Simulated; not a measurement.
## Where V_Mg puts its levels in the gap of Li6MgBr8 (Fm-3m)

Wanted: the transition levels of a vacancy in Li6MgBr8 (Fm-3m), from a cell of 60 host atoms with 1 Mg taken out.

Main program and level: unnamed code; place-levels on PBEsol runs: charge-transition levels and formation energies with image-charge correction and potential alignment at the atomic sites.

### 1. The starting structure

The cell holds 59 atoms: 24 Li, 3 Mg and 32 Br. Cell: a = 10.847 Å, b = 10.847 Å, c = 10.847 Å, α = 90.0°, β = 90.0°, γ = 90.0°. It derives from Li6MgBr8 (space group Fm-3m). Nearest the centre at fractional (0.500, 0.000, 0.500): Br54 at 2.66 Å, Br46 at 2.66 Å, Br40 at 2.66 Å, Br38 at 2.66 Å, Br50 at 2.66 Å, Br59 at 2.66 Å, Li3 at 3.84 Å, Li7 at 3.84 Å.

Screening for the image-charge correction: ε∞ = 3.52, ε0 = 11.03, from a response run on this crystal (DFPT, PBEsol) at that run's own cell.

The cell's shortest repeat is 10.8 Å.

### 2. What was run first

Levels follow from differences of total energies between charge states, each relaxed by itself.

Random displacements of about 0.05 Å break the site symmetry at the start, so that the relaxation can reach a distorted minimum if there is one. Forces are taken at one point at (¼, ¼, ¼). The cell holds 2 electrons more than the neutral one, with a uniform background that keeps it neutral on the whole.

The sampling was tested on the host first: at the k-points planned (1x1x1 shifted 0.25 0.25 0.25) its energy lies 0.000 eV an atom from the dense-mesh value, under the bound of 0.02 eV set for this test; that bounds the host's error, not the defect's.

One state's input; the others differ in charge, spin, start and seed, and in occupations where the table says so.

qm2.relax/input.yaml

```yaml
crystal:
  lattice:
    - [10.84714592, 0.0, 0.0]
    - [0.0, 10.84714592, 0.0]
    - [0.0, 0.0, 10.84714592]
  atoms:
    - { symbol: Li, position: [0.25, 0.0, 0.25] }
    - { symbol: Li, position: [0.25, 0.5, 0.75] }
    - { symbol: Li, position: [0.75, 0.0, 0.75] }
    - { symbol: Li, position: [0.75, 0.5, 0.25] }
[... 3 atom lines left out ...]
    - { symbol: Li, position: [0.5, 0.75, 0.25] }
    - { symbol: Li, position: [0.0, 0.25, 0.75] }
[... 2 atom lines left out ...]
    - { symbol: Li, position: [0.5, 0.75, 0.75] }
    - { symbol: Li, position: [0.25, 0.0, 0.75] }
    - { symbol: Li, position: [0.25, 0.5, 0.25] }
[... 1 atom line left out ...]
    - { symbol: Li, position: [0.75, 0.5, 0.75] }
[... 2 atom lines left out ...]
    - { symbol: Li, position: [0.75, 0.25, 0.5] }
    - { symbol: Li, position: [0.75, 0.75, 0.0] }
[... 1 atom line left out ...]
    - { symbol: Li, position: [0.25, 0.75, 0.0] }
[... 2 atom lines left out ...]
    - { symbol: Mg, position: [0.0, 0.0, 0.0] }
[... 7 atom lines left out ...]
    - { symbol: Br, position: [0.25, 0.25, 0.75] }
[... 2 atom lines left out ...]
    - { symbol: Br, position: [0.75, 0.75, 0.75] }
[... 2 atom lines left out ...]
    - { symbol: Br, position: [0.5, 0.24494824, 0.5] }
[... 1 atom line left out ...]
    - { symbol: Br, position: [0.25505176, 0.0, 0.5] }
[... 5 atom lines left out ...]
    - { symbol: Br, position: [0.74494824, 0.0, 0.5] }
[... 3 atom lines left out ...]
    - { symbol: Br, position: [0.5, 0.0, 0.25505176] }
[... 3 atom lines left out ...]
    - { symbol: Br, position: [0.5, 0.0, 0.74494824] }
[... 4 atom lines left out ...]
    - { symbol: Br, position: [0.5, 0.75505176, 0.5] }
  supercell: [1, 1, 1]
  defects: [{ vacancy: 26 }]
total_charge: -2
basis:
  ecutwfc: 420
  xc_grid: 2
hamiltonian:
  xc: pbesol
kpoints:
  mp_grid: { grid: [1, 1, 1], shift: [0.25, 0.25, 0.25] }
scf:
  occupations: { method: fixed }
  max_iter: 60
output:
  forces: true
  charged_corrections: { epsilon: 3.52, static_epsilon: 11.03 }
relax:
  f_tol: 0.02
  max_steps: 80
  random_displacement: { amplitude: 0.05, seed: 5201 }
checkpoint:
  write: "../qm2.relax.run"
  compress: false
  write_wavefunctions: true
  write_every: 100000
```

On the command line:

```sh
dft run input.yaml --threads 4 --pin off --max-ram 7536MiB --backend cpu --events-out ev --progress --plain --runs-dir out
```

The relaxed structure is kept and the sampling changed to a 2×2×2 shifted mesh.

The run of this state that the levels use, under PBEsol:

qm2.point/input.yaml

```yaml
crystal:
  checkpoint: "../qm2.relax.run"
  host: checkpoint
total_charge: -2
basis:
  ecutwfc: 420
  xc_grid: 2
hamiltonian:
  xc: pbesol
kpoints:
  mp_grid: { grid: [2, 2, 2], shift: [0.5, 0.5, 0.5] }
scf:
  occupations: { method: fermi_dirac, width: 0.01 }
  max_iter: 60
output:
  forces: true
  eigenvalues: true
  charged_corrections:
    epsilon: 3.52
    static_epsilon: 11.03
    defect_position: [0.5, 0.0, 0.5]
  eigenstates: { localisation: true }
  populations: true
checkpoint:
  read: "../qm2.relax.run"
  write: "../qm2.point.run"
  compress: false
  write_wavefunctions: false
  write_every: 100000
```

Relaxations under PBEsol at one point at (¼, ¼, ¼); times on 4 threads of Intel Xeon 6975P-C (Granite Rapids), shared host:

| charge | moment (μB) | occupations | outcome | steps | largest displacement against the far atoms (Å) | time |
| --- | --- | --- | --- | --- | --- | --- |
| −2 | 0 | fixed | converged | 4 | 0.21 | 25 s |
| −1 | 1 | fixed | not converged | - | - | 43 s |
| −1 | 1 | fermi-dirac | converged | 4 | 0.14 | 66 s |
| 0 | 0 | fixed | not converged | - | - | 17 s |
| 0 | 0 | fermi-dirac | converged | 4 | 0.13 | 31 s |
| 0 | 2 | fixed | converged | 4 | 0.10 | 67 s |
| +1 | 1 | fixed | converged | 8 | 0.39 | 2 min |
| +1 | 3 | fixed | not converged | 1 | - | 59 s |
| +1 | 3 | fermi-dirac | converged | 4 | 0.09 | 74 s |

Single points under PBEsol at a 2×2×2 shifted mesh; times on 4 threads of Intel Xeon 6975P-C (Granite Rapids), shared host:

| charge | moment (μB) | occupations | outcome | time |
| --- | --- | --- | --- | --- |
| −2 | 0 | fermi-dirac | converged | 38 s |
| −1 | 1 | fermi-dirac | converged | 98 s |
| 0 | 0 | fermi-dirac | converged | 57 s |
| 0 | 2 | fermi-dirac | converged | 2.4 min |
| +1 | 1 | fermi-dirac | converged | 1.9 min |
| +1 | 3 | fermi-dirac | converged | 2 min |

Distances (Å) from the ideal centre to the nearest atoms after relaxation with PBEsol:

| charge | moment (μB) | 1. | 2. | 3. | 4. | 5. | 6. |
| --- | --- | --- | --- | --- | --- | --- | --- |
| −2 | 0 | Br 2.80 | Br 2.80 | Br 2.80 | Br 2.80 | Br 2.81 | Br 2.81 |
| −1 | 1 | Br 2.72 | Br 2.74 | Br 2.74 | Br 2.74 | Br 2.74 | Br 2.74 |
| 0 | 0 | Br 2.71 | Br 2.71 | Br 2.71 | Br 2.72 | Br 2.72 | Br 2.73 |
| 0 | 2 | Br 2.68 | Br 2.69 | Br 2.69 | Br 2.70 | Br 2.70 | Br 2.70 |
| +1 | 1 | Br 2.36 | Br 2.36 | Br 2.36 | Br 2.37 | Br 2.89 | Br 2.89 |
| +1 | 3 | Br 2.62 | Br 2.62 | Br 2.64 | Br 2.64 | Br 2.64 | Br 2.65 |

### 3. Placing the levels, PBEsol

A charged cell interacts with its images and the background, and its potential has another zero than the host's. place-levels removes the first by a point-charge model, screened by the static dielectric constant since the ions have relaxed around the charge, and the second by comparing potentials at atoms far from the defect.

The host is a run of the defect-free crystal in the same cutoffs, grids and k-points, so that basis and sampling errors cancel in part in the differences. Its band edges come from a run of the primitive cell that searches the zone for them. Chemical potentials are energies per atom of Mg (hcp), run with the same functional and cutoff.

levels.point.yaml

```yaml
host:
  run: host.point.run
  levels_from: { run: edges.point.run }
states: [qm2.point.run, qm1_M1.point.run, q0.point.run, q0_M2.point.run, qp1_M1.point.run, qp1_M3.point.run]
geometry_from:
  qm2.point.run: qm2.relax.run
  qm1_M1.point.run: qm1_M1.relax_smeared.run
  q0.point.run: q0.relax_smeared.run
  q0_M2.point.run: q0_M2.relax.run
  qp1_M1.point.run: qp1_M1.relax.run
  qp1_M3.point.run: qp1_M3.relax_smeared.run
  host.point.run: host.relax.run
chemical_potentials:
  Mg:
    energy: -1912.053531
    dataset: "<sha256 of the dataset>"
epsilon: 3.52
static_epsilon: 11.03
vertical:
  - { from: qm2.point.run, to: qm2.point_neutral.run }
  - { from: qm1_M1.point.run, to: qm1_M1.point_neutral.run }
  - { from: qp1_M1.point.run, to: qp1_M1.point_neutral.run }
  - { from: qp1_M3.point.run, to: qp1_M3.point_neutral.run }
```

On the command line:

```sh
dft place-levels levels.point.yaml -- --threads 4 --pin off --max-ram 7536MiB
```

Numbers of over 12 decimals in the logs are rounded to 6 here.

The program printed:

```text
[... repeated set-up lines and file paths are left out, and long positions are rounded to six places ...]
(+1/0) 0.011 eV above the valence edge, 4.667 eV under the conduction edge
(0/-1) 0.384 eV above the valence edge, 4.294 eV under the conduction edge
(-1/-2) 0.831 eV above the valence edge, 3.847 eV under the conduction edge
formation energy of charge +1: +6.687 eV with the Fermi level at the valence edge
formation energy of charge 0: +6.698 eV with the Fermi level at the valence edge
formation energy of charge -1: +7.082 eV with the Fermi level at the valence edge
formation energy of charge -2: +7.913 eV with the Fermi level at the valence edge
vertical -2 to 0: no energy, since no alignment is typed
  the change from vertical[0].from (qm2.point.run) to vertical[0].to (qm2.point_neutral.run): by its potential at epsilon 3.52 it stands at 0.500 1.000 0.500, with an rms radius of about 4.7 Å (2.7 2.7 2.7 Å across the planes of the cell's vectors); [...]
vertical -1 to 0: no energy, since no alignment is typed
  the change from vertical[1].from (qm1_M1.point.run) to vertical[1].to (qm1_M1.point_neutral.run): by its spins about the atoms it stands at 0.499 0.000 0.500, with an rms radius of about 3.7 Å (2.1 2.1 2.1 Å across the planes of the cell's vectors); [...]
vertical +1 to 0: no energy, since no alignment is typed
  the change from vertical[2].from (qp1_M1.point.run) to vertical[2].to (qp1_M1.point_neutral.run): by its potential at epsilon 3.52 it stands at 0.500 0.000 0.500, with an rms radius of about 4.1 Å (3.1 1.9 1.9 Å across the planes of the cell's vectors); [...]
vertical +1 to 0: no energy, since no alignment is typed
  the change from vertical[3].from (qp1_M3.point.run) to vertical[3].to (qp1_M3.point_neutral.run): by its potential at epsilon 3.52 it stands at 0.501 0.001 0.500, with an rms radius of about 4.5 Å (2.6 2.6 2.6 Å across the planes of the cell's vectors); [...]
  edges by pbesol of host.levels_from (edges.point.run), its mesh sampled to repeats of 38.35 Å (the valence edge +0.047 eV and the conduction edge -0.594 eV from those of the host's own run), gap 4.678 eV; the host is sampled to repeats of 30.68 Å
  the defect's cells are sampled to repeats of 30.68 Å, like sampling
  charge +1: -98263.8619 eV with its correction of -0.099 eV, at epsilon 11.03, aligned at sites: -0.2697 eV, mean over 33 atomic sites at or beyond 5.42 Å from the defect at [0.5000, 0.0000, 0.5000], with -0.000000 for the charge's moments and without [...]
  states[5] (qp1_M3.point.run): levels filled in part (TS 0.013 eV): its energy is of no whole electron's
  charge 0: +0.000 eV for its dipole among its images, +0.000 omitted
  states[3] (q0_M2.point.run): levels filled in part (TS 0.010 eV): its energy is of no whole electron's
  charge -1: -98258.6942 eV with its correction of +0.370 eV, at epsilon 11.03, aligned at sites: -0.1990 eV, mean over 33 atomic sites at or beyond 5.42 Å from the defect at [0.5000, 0.0000, 0.5000], with +0.000000 for the charge's moments and without [...]
  states[1] (qm1_M1.point.run): levels filled in part (TS 0.014 eV): its energy is of no whole electron's
  charge -2: -98255.4765 eV with its correction of +1.042 eV, at epsilon 11.03, aligned at sites: -0.1797 eV, mean over 33 atomic sites at or beyond 5.42 Å from the defect at [0.5000, 0.0000, 0.5000], with +0.000000 for the charge's moments and without [...]
  charge +1: states[4] (qp1_M1.point.run) stands 0.044 eV higher, with a moment of 1.00 μB against 3.00
  states[4] (qp1_M1.point.run): levels filled in part (TS 0.002 eV): its energy is of no whole electron's
  charge 0: states[2] (q0.point.run) stands 0.095 eV higher, with a moment of 0.00 μB against 2.00
  states[2] (q0.point.run): levels filled in part (TS 0.035 eV): its energy is of no whole electron's
  of states[5] (qp1_M3.point.run): it parts from the run at its places by a charge that spreads by about 2.6 Å along one vector (1.9 Å or more is wide), by its potential at epsilon 3.52, taken for that of held ions (one typed too small widens it), where the [...]
  of states[1] (qm1_M1.point.run): it parts from the run at its places by a charge that spreads by about 2.1 Å along one vector (1.9 Å or more is wide), by the spins about the atoms, where the cell does not tell a trapped carrier from a band state. [...]
  of states[0] (qm2.point.run): it parts from the run at its places by a charge that spreads by about 2.7 Å along one vector (1.9 Å or more is wide), by its potential at epsilon 3.52, taken for that of held ions (one typed too small widens it), where the cell [...]
  of states[4] (qp1_M1.point.run): it parts from the run at its places by a charge that spreads by about 3.1 Å along one vector (1.9 Å or more is wide), by its potential at epsilon 3.52, taken for that of held ions (one typed too small widens it), where the [...]
  of vertical[0].from (qm2.point.run): it parts from the run at its places by a charge that spreads by about 2.7 Å along one vector (1.9 Å or more is wide), by its potential at epsilon 3.52, taken for that of held ions (one typed too small widens it), where [...]
  vertical[0].to (qm2.point_neutral.run): levels filled in part (TS 0.030 eV): its energy is of no whole electron's
  vertical[1].from (qm1_M1.point.run): levels filled in part (TS 0.014 eV): its energy is of no whole electron's
  of vertical[1].from (qm1_M1.point.run): it parts from the run at its places by a charge that spreads by about 2.1 Å along one vector (1.9 Å or more is wide), by the spins about the atoms, where the cell does not tell a trapped carrier from a band state. [...]
  vertical[1].to (qm1_M1.point_neutral.run): levels filled in part (TS 0.035 eV): its energy is of no whole electron's
  vertical[2].from (qp1_M1.point.run): levels filled in part (TS 0.002 eV): its energy is of no whole electron's
  of vertical[2].from (qp1_M1.point.run): its displacements don't fall off away from the defect: farther atoms stand 0.041 Å off the host's places. [...]
  vertical[2].to (qp1_M1.point_neutral.run): levels filled in part (TS 0.024 eV): its energy is of no whole electron's
  of vertical[2].to (qp1_M1.point_neutral.run): its displacements don't fall off away from the defect: farther atoms stand 0.041 Å off the host's places. [...]
  vertical[3].from (qp1_M3.point.run): levels filled in part (TS 0.013 eV): its energy is of no whole electron's
  of vertical[3].from (qp1_M3.point.run): its displacements don't fall off away from the defect: farther atoms stand 0.021 Å off the host's places. [...]
  vertical[3].to (qp1_M3.point_neutral.run): levels filled in part (TS 0.039 eV): its energy is of no whole electron's
  of vertical[3].to (qp1_M3.point_neutral.run): its displacements don't fall off away from the defect: farther atoms stand 0.021 Å off the host's places. [...]
```

Wall time 0.71 s (4 threads of Intel Xeon 6975P-C (Granite Rapids), shared host).

Under PBEsol the gap is 4.68 eV, (+1/0) 0.01, (0/−1) 0.38, (−1/−2) 0.83 eV.

Levels between the charges placed, in eV above the valence top:

|  | gap (eV) | (+1/0) | (0/−1) | (−1/−2) |
| --- | --- | --- | --- | --- |
| PBEsol | 4.68 | 0.01 | 0.38 | 0.83 |

Corrections by state:

```
charge  moment (μB)  image terms and alignment (eV)  band filling (eV)  ε used  over the lowest of its charge, as the program ranks them, band filling apart (eV)
    +1          3.0                          -0.099                  -   11.03                                                                              0.000
     0          2.0                           0.000                  -       -                                                                              0.000
    −1          1.0                           0.370                  -   11.03                                                                              0.000
    −2          0.0                           1.042                  -   11.03                                                                              0.000
    +1          1.0                          -0.057                  -   11.03                                                                              0.044
     0          0.0                           0.000                  -       -                                                                              0.095
```

The charged structures listed were also run neutral, and place-levels reads from each pair, by the potential or the spins, how wide the charge is by which they differ; that can be the carrier of either run.

```
charge  rms radius (Å)  spread where it is widest against the cell (Å)  wide from (Å)  reading
    +1             4.5                                            2.61           1.88     wide
    −1             3.7                                            2.14           1.88     wide
    −2             4.7                                            2.73           1.88     wide
```

The neutral runs of these pairs need not share the spin of the lowest neutral state, and very wide values only mean spread over the cell.

From the program's caveats on the states, each cut to its opening words:

- charge +1 (3 μB): it parts from the run at its places by a charge that spreads by about 2.6 Å along one vector (1.9 Å or more is wide), by its potential at epsilon 3.52, taken [...]
- charge +1 (3 μB): its displacements don't fall off away from the defect: farther atoms stand 0.021 Å off the host's places
- charge −1 (1 μB): it parts from the run at its places by a charge that spreads by about 2.1 Å along one vector (1.9 Å or more is wide), by the spins about the atoms, where the [...]
- charge −2: it parts from the run at its places by a charge that spreads by about 2.7 Å along one vector (1.9 Å or more is wide), by its potential at epsilon 3.52, taken [...]
- charge +1 (1 μB): it parts from the run at its places by a charge that spreads by about 3.1 Å along one vector (1.9 Å or more is wide), by its potential at epsilon 3.52, taken [...]
- charge +1 (1 μB): its displacements don't fall off away from the defect: farther atoms stand 0.041 Å off the host's places

(Part 1 of 2 ends here.)

[Logs are printed without paths, hosts, clocks, repeated set-up lines and the standing remarks that a program may print on its own settings, such as how far it seeks lower states.]

[Hosts, paths, dates, database ids (printed as entryN), source tags and the programs' standing remarks are cut or masked in the printed files.]

[Where a table of states has a column of steps, it counts the stored structures, which are thinned; the runs took as many ionic steps or more.]

[A defect's name tells the site on which it was built; relaxed atoms can leave that site.]

[For some hosts the program warned that the k-mesh of the response run may be too coarse for force constants and the static dielectric constant; such warnings are not shown here.]
